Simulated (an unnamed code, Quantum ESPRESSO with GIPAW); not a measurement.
## SiC (Moissanite): NMR parameters from first principles

Aim: the magnetic shielding of every site in SiC (Moissanite).

Program: Quantum ESPRESSO with GIPAW 8.0dev (patched build). Level of theory: DFT, PBEsol, plane-wave PAW (pslibrary 1.0.0 recipes), scalar-relativistic, GIPAW; a patched development version of the program. Results are calculated unless marked as measured.

## 1. Starting point

Symmetry: P6_3mc, No. 186, hexagonal system. Conventional cell: a = 3.076 Å, b = 3.076 Å, c = 5.048 Å, α = 90.00°, β = 90.00°, γ = 120.00°. Nearest to Si lie 4 C at 1.88 to 1.90 Å. Nearest to C lie 4 Si at 1.88 to 1.90 Å. Farther neighbours are not listed.

The cell is an entry of the Crystallography Open Database; it need not be the form that is stable at ambient conditions.

This structure had its atoms relaxed beforehand (DFT, PBEsol, plane-wave PAW (pslibrary 1.0.0 recipes), Quantum ESPRESSO with GIPAW), starting from the database entry, since shieldings follow bond lengths closely.

## 2. The SCF step

GIPAW is a response on top of the ground state, so the wavefunctions come first. Their errors pass straight into the induced current, hence the tight threshold. No empty states are asked for: the response is solved without them. The mesh has a spacing of 0.24 Å⁻¹ at most. The PAW files were made with ld1.x from the pslibrary 1.0.0 recipes, with GIPAW reconstruction switched on.

run_scf.py reads:

```python
from ase import Atoms
from ase.calculators.espresso import Espresso, EspressoProfile

atoms = Atoms(
    ['Si', 'Si', 'C', 'C'],
    cell=[
        [3.07600000, 0.00000000, 0.00000000],
        [-1.53800000, 2.66389414, 0.00000000],
        [0.00000000, 0.00000000, 5.04800000],
    ],
    scaled_positions=[
        [0.66666667, 0.33333333, 0.50459519],
        [0.33333333, 0.66666667, 0.00459519],
        [0.66666667, 0.33333333, 0.88040481],
        [0.33333333, 0.66666667, 0.38040481],
    ],
    pbc=True,
)
atoms.calc = Espresso(
    profile=EspressoProfile(command='mpirun -np 4 pw.x -nk 4', pseudo_dir='./'),
    pseudopotentials={
        'Si': 'Si.pbesol-n-kjpaw_psl.1.0.0-gipaw.UPF',
        'C': 'C.pbesol-n-kjpaw_psl.1.0.0-gipaw.UPF',
    },
    input_data={
        'control': {'calculation': 'scf', 'prefix': 'x', 'outdir': './tmp/'},
        'system': {'ecutwfc': 55, 'ecutrho': 330, 'nbnd': 8},
        'electrons': {'conv_thr': 1.0e-10, 'mixing_beta': 0.7, 'electron_maxstep': 100},
    },
    kpts=(10, 10, 6),
    koffset=(1, 1, 1),
)
print('energy', atoms.get_potential_energy(), 'eV')
```

ASE writes espresso.pwi from it and starts pw.x, whose log goes to espresso.pwo.

espresso.pwi reads:

```
&CONTROL
   calculation      = 'scf'
   outdir           = './tmp/'
   prefix           = 'x'
   pseudo_dir       = './'
/
&SYSTEM
   nbnd             = 8
   ecutwfc          = 55
   ecutrho          = 330
   ntyp             = 2
   nat              = 4
   ibrav            = 0
/
&ELECTRONS
   electron_maxstep = 100
   conv_thr         = 1e-10
   mixing_beta      = 0.7
/
&IONS
/
&CELL
/
&FCP
/
&RISM
/
ATOMIC_SPECIES
Si 28.085 Si.pbesol-n-kjpaw_psl.1.0.0-gipaw.UPF
C 12.011 C.pbesol-n-kjpaw_psl.1.0.0-gipaw.UPF

K_POINTS automatic
10 10 6  1 1 1

CELL_PARAMETERS angstrom
3.07600000000000 0.00000000000000 0.00000000000000
-1.53800000000000 2.66389414000000 0.00000000000000
0.00000000000000 0.00000000000000 5.04800000000000

ATOMIC_POSITIONS angstrom
Si 1.5380000154 0.8879647045 2.5471965191  
Si -0.0000000154 1.7759294355 0.0231965191  
C 1.5380000154 0.8879647045 4.4442834809  
C -0.0000000154 1.7759294355 1.9202834809
```

Started as:

```sh
$ python run_scf.py
```

What it wrote:

```text
Warning: card &CELL ignored
Warning: card &FCP ignored
Warning: card &RISM ignored

     using ibrav=0 with symmetry is DISCOURAGED, use correct ibrav instead

     bravais-lattice index     =            0
     lattice parameter (alat)  =       5.8128  a.u.
     unit-cell volume          =     279.1382 (a.u.)^3
     number of atoms/cell      =            4
     number of atomic types    =            2
     number of electrons       =        16.00
     number of Kohn-Sham states=            8
     kinetic-energy cutoff     =      55.0000  Ry
     charge density cutoff     =     330.0000  Ry
     scf convergence threshold =      1.0E-10
     mixing beta               =       0.7000
     number of iterations used =            8  plain     mixing
     Exchange-correlation= SLA-PW-PSX-PSC
                           (   1   4  10   8   0   0   0)
[...]
Si                4.00    28.08500     Si( 1.00)
     C                 4.00    12.01100     C ( 1.00)

     12 Sym. Ops. (no inversion) found ( 6 have fractional translation)
[...]
number of k points=    90
[...]
Dense  grid:    28327 G-vectors     FFT dimensions: (  36,  36,  60)

     Smooth grid:    15375 G-vectors     FFT dimensions: (  27,  27,  48)

     Check: negative core charge=   -0.000004

     Initial potential from superposition of free atoms

     starting charge      15.9988, renormalised to      16.0000
     Starting wfcs are   16 randomized atomic wfcs

     Self-consistent Calculation

     iteration #  1     ecut=    55.00 Ry     beta= 0.70
     Davidson diagonalization with overlap
     ethr =  1.00E-02,  avg # of iterations =  2.0

     total energy              =    -127.28135284 Ry
     estimated scf accuracy    <       0.83408745 Ry

     iteration #  2     ecut=    55.00 Ry     beta= 0.70
     Davidson diagonalization with overlap
     ethr =  5.21E-03,  avg # of iterations =  2.7

     total energy              =    -127.56873939 Ry
     estimated scf accuracy    <       0.19330828 Ry

     iteration #  3     ecut=    55.00 Ry     beta= 0.70
     Davidson diagonalization with overlap
     ethr =  1.21E-03,  avg # of iterations =  1.9

     total energy              =    -127.57049349 Ry
     estimated scf accuracy    <       0.02039710 Ry

[...]
total energy              =    -127.58416977 Ry
[...]
iteration # 26     ecut=    55.00 Ry     beta= 0.70
     Davidson diagonalization with overlap
     ethr =  2.25E-11,  avg # of iterations =  6.7

     total energy              =    -127.58416977 Ry
     estimated scf accuracy    <       0.00000002 Ry

     iteration # 27     ecut=    55.00 Ry     beta= 0.70
     Davidson diagonalization with overlap
     ethr =  2.25E-11,  avg # of iterations =  3.8

     End of self-consistent calculation
     [one-electron energies left out]

!    total energy              =    -127.58416978 Ry
     total all-electron energy =     -1309.906514 Ry
     estimated scf accuracy    <          1.1E-11 Ry

     The total energy is the sum of the following terms:
     one-electron contribution =      12.16455950 Ry
     hartree contribution      =       4.65604122 Ry
     xc contribution           =     -21.68005843 Ry
     ewald contribution        =     -41.80855387 Ry
     one-center paw contrib.   =     -80.91615820 Ry

     convergence has been achieved in  27 iterations
[...]
JOB DONE.
```

Elapsed: 27 s, on 4 MPI ranks of Arm Neoverse V1, shared host; peak memory 0.55 GiB; 1.7 min of CPU time.

It converged in 27 cycles to an estimated accuracy of 1e-11 Ry, on 90 irreducible k-points.

## 3. GIPAW: job nmr

The job finds the current that a weak uniform field induces (applied as a long wave, q_gipaw) and the field that this current makes at each nucleus. On atoms with p or d valence electrons much of the paramagnetic part arises close to the nucleus, where the PAW partial waves rebuild the true states. pawproj makes the reconstruction use the PAW data sets' own projectors.

nmr.in reads:

```
&inputgipaw
  job = 'nmr'
  prefix = 'x'
  tmp_dir = './tmp/'
  restart_mode = 'from_scratch'
  verbosity = 'low'
  q_gipaw = 0.01
  spline_ps = .true.
  conv_threshold = 1.0d-11
  use_nmr_macroscopic_shape = .false.
  pawproj(1) = .true.
  pawproj(2) = .true.
/
```

Started as:

```sh
$ mpirun -np 4 gipaw.x -in nmr.in > nmr.out
```

What it wrote:

```text
[banner, memory and clock lines left out]
[a note of our patched build left out]

     Parallelizing q-star over 1 images

     IMPORTANT: XC functional enforced from input :
     Exchange-correlation= PBESOL
                           (   1   4  10   8   0   0   0)
     Any further DFT definition will be discarded
     Please, verify this is what you really want

     Check: negative core charge=   -0.000004
[...]
WARNING: some symmetry operations do not permute x, y and z, so the susceptibility and the shape term are
     wrong: all shieldings move alike (in wurtzite BN nosym gave 13 and 6 ppm more at 3 and 6 points an axis).
     Run pw.x with nosym, and raise the mesh until the susceptibility stays

     alpha_pv=     30.9316 eV

     spline_ps is .false., expect some extrapolation errors

     q-space interpolation up to    66.00 Rydberg

     GIPAW job: nmr
     NMR macroscopic correction: no
[...]
Computing the magnetic susceptibility     isolve=0    ethr=  0.1000E-10
     Starting from scratch
     k-point #    1 of    90      pool #  1    cpu time:       0.7
[...]
End of magnetic susceptibility calculation

     f-sum rule (1st term):
           -16.1053         -0.0000          0.0000
            -0.0000        -16.1053          0.0000
             0.0000          0.0000        -16.1089

     f-sum rule (2nd term):
            -0.1107          0.0000          0.0000
            -0.0000         -0.1107          0.0000
             0.0000          0.0000         -0.1112

     f-sum rule (should be   -16.2196):
           -16.2160         -0.0000          0.0000
            -0.0000        -16.2160          0.0000
             0.0000          0.0000        -16.2201

[... susceptibilities left out ...]
     Contributions to the NMR chemical shifts: -------------------------------

     Macroscopic shape contribution in ppm:                    0.00
             0.0000          0.0000          0.0000
             0.0000          0.0000          0.0000
             0.0000          0.0000          0.0000

     Core contribution in ppm:

     Atom  1  Si  pos: (  0.500000  0.288675  0.828087)  core sigma:         836.91
     Atom  2  Si  pos: ( -0.000000  0.577350  0.007541)  core sigma:         836.91
     Atom  3  C   pos: (  0.500000  0.288675  1.444826)  core sigma:         199.99
     Atom  4  C   pos: ( -0.000000  0.577350  0.624279)  core sigma:         199.99

     Bare contribution in ppm:

     Atom  1  Si  pos: (  0.500000  0.288675  0.828087)  bare sigma:         -28.95
[...]
Atom  2  Si  pos: ( -0.000000  0.577350  0.007541)  bare sigma:         -28.95
[...]
Atom  3  C   pos: (  0.500000  0.288675  1.444826)  bare sigma:          -1.63
[...]
Atom  4  C   pos: ( -0.000000  0.577350  0.624279)  bare sigma:          -1.63
[...]
Diamagnetic contribution in ppm:

     Atom  1  Si  pos: (  0.500000  0.288675  0.828087)  dia sigma:           1.84
[...]
Atom  2  Si  pos: ( -0.000000  0.577350  0.007541)  dia sigma:           1.84
[...]
Atom  3  C   pos: (  0.500000  0.288675  1.444826)  dia sigma:           4.67
[...]
Atom  4  C   pos: ( -0.000000  0.577350  0.624279)  dia sigma:           4.67
[...]
Paramagnetic contribution in ppm:

     Atom  1  Si  pos: (  0.500000  0.288675  0.828087)  para sigma:        -473.46
[...]
Atom  2  Si  pos: ( -0.000000  0.577350  0.007541)  para sigma:        -473.46
[...]
Atom  3  C   pos: (  0.500000  0.288675  1.444826)  para sigma:         -34.00
[...]
Atom  4  C   pos: ( -0.000000  0.577350  0.624279)  para sigma:         -34.00
[...]
Paramagnetic US occ-occ contribution in ppm:

     Atom  1  Si  pos: (  0.500000  0.288675  0.828087)  para_oo sigma:          -1.07
[...]
Atom  2  Si  pos: ( -0.000000  0.577350  0.007541)  para_oo sigma:          -1.07
[...]
Atom  3  C   pos: (  0.500000  0.288675  1.444826)  para_oo sigma:          -0.34
[...]
Atom  4  C   pos: ( -0.000000  0.577350  0.624279)  para_oo sigma:          -0.34
[...]
Paramagnetic US L_R Q_R contribution in ppm:

     Atom  1  Si  pos: (  0.500000  0.288675  0.828087)  para_lq sigma:          17.36
[...]
Atom  2  Si  pos: ( -0.000000  0.577350  0.007541)  para_lq sigma:          17.36
[...]
Atom  3  C   pos: (  0.500000  0.288675  1.444826)  para_lq sigma:         -24.78
[...]
Atom  4  C   pos: ( -0.000000  0.577350  0.624279)  para_lq sigma:         -24.78
[...]
Total NMR chemical shifts in ppm: ---------------------------------------
     (adopting the Simpson convention for anisotropy and asymmetry)-----------

     Atom  1  Si  pos: (  0.500000  0.288675  0.828087)  Total sigma:         352.63
           353.3084          0.0000         -0.0000
             0.0000        353.3084          0.0000
            -0.0000          0.0000        351.2796

     Si      1    anisotropy:     -2.03    eta:    0.0000
[...]
Atom  2  Si  pos: ( -0.000000  0.577350  0.007541)  Total sigma:         352.63
[... its tensor is left out ...]
     Atom  3  C   pos: (  0.500000  0.288675  1.444826)  Total sigma:         143.89
           140.9021          0.0000         -0.0000
             0.0000        140.9021          0.0000
            -0.0000          0.0000        149.8717

     C       3    anisotropy:      8.97    eta:    0.0000
[...]
Atom  4  C   pos: ( -0.000000  0.577350  0.624279)  Total sigma:         143.89
[... its tensor is left out ...]
```

Run time: 2.9 min. Hardware: 4 MPI ranks; peak memory 0.27 GiB; 12 min of CPU time.

The f-sum rule is met to 0.0036 of 16.2 (0.02 %). Converged shieldings require that this miss be small, but a small miss does not prove them. gipaw.x warns that with these symmetry operations the susceptibility and the shape term are unreliable; the other terms are not touched.

From the symmetric part of each tensor, with principal values σ11 ≤ σ22 ≤ σ33: σ_iso is their mean, the span is σ33 − σ11 and the skew 3(σ_iso − σ22)/span. (gipaw.x prints an anisotropy in another convention.)

| site | atom no. | atoms in cell | σ_iso (ppm) | span (ppm) | skew |
| --- | --- | --- | --- | --- | --- |
| Si | 1 | 2 | 352.6 | 2.0 | -1.00 |
| C | 3 | 2 | 143.9 | 9.0 | 1.00 |

The macroscopic shape term is switched off. For a spherical sample the valence susceptibility of this run would add about 6 ppm to every site, a rough estimate, since the susceptibility converges slowly and lacks part of the PAW terms, above all in hexagonal and trigonal cells. Differences within the crystal don't depend on it, but shieldings of different compounds can't be compared to better than a few ppm without it.

An axis of order three or more runs through Si and C, so two principal values coincide and the skew is ±1. In this run the largest span is that of C (site symmetry 3m), with principal values 140.9, 140.9 and 149.9 ppm.

How the isotropic values are made up (ppm). The core part is that of the free atom's core; bare is the current of the smooth valence states; the last two are what the PAW spheres add to the diamagnetic and the paramagnetic current:

| site | core | bare | reconstruction, dia | reconstruction, para |
| --- | --- | --- | --- | --- |
| Si | 836.9 | -28.9 | 1.8 | -457.2 |
| C | 200.0 | -1.6 | 4.7 | -59.1 |

## 4. Sites, surroundings and shifts

A shielding is counted from the bare nucleus and a shift from a reference compound, with the opposite sign. A fitted line does better than one reference, as its slope takes up part of the functional's error.

To turn shieldings into shifts, lines fitted to measured solids are used. 29Si bound to N, or without O or F neighbours: δ = (329.7 − σ) / 1.076, zero at TMS, fitted to 5 measured values, from LiSiNO, Si2N2O and Si3N4, with a scatter of 3.6 ppm r.m.s. (this compound left out), with σ taken with the shape term of a sphere (6.4 ppm here); 13C: δ = (162.2 − σ), zero at TMS, fitted to 5 measured values, from C, KHCO3, Li2CO3, MgCO3 and Na2CO3, with a scatter of 0.82 ppm r.m.s. (this compound left out), on σ without the shape term. Kinds of site that fitted badly were split off after the misses were seen, so the scatter is that of the points kept.

Covalently bonded atoms count as neighbours within 1.18 times the sum of their radii. Otherwise a cation's neighbours lie within 1.2 times its shortest bond (1.3 for large cations, each anion's radius taken off where they differ), and an anion's are the cations that count it.

| site | atom no. | atoms in cell | surroundings | bonds (Å) | δ_iso (ppm) |
| --- | --- | --- | --- | --- | --- |
| Si | 1 | 2 | SiC4 | 1.88 to 1.90 | -27.2 |
| C | 3 | 2 | CSi4 | 1.88 to 1.90 | 18.3 |

Simulated spectrum, 29Si MAS at 12.5 kHz, 20 T (169.3 MHz), lines broadened by 0.8 ppm; rigid lattice, with dipolar and J couplings left out: a single narrow line at -27.2 ppm.

(Continued in part 2 of 2.)

[Banner, clock, file and message-heading lines were taken out of the pw.x and gipaw.x logs.]

[Logs are printed without paths, hosts, clocks, repeated set-up lines and the standing remarks that a program may print on its own settings, such as how far it seeks lower states.]

[Hosts, paths, dates, database ids (printed as entryN), source tags and the programs' standing remarks are cut or masked in the printed files.]

[Where no reference line passes its bar on scatter, no shift is given, so a measured shift of this compound may stand uncompared.]
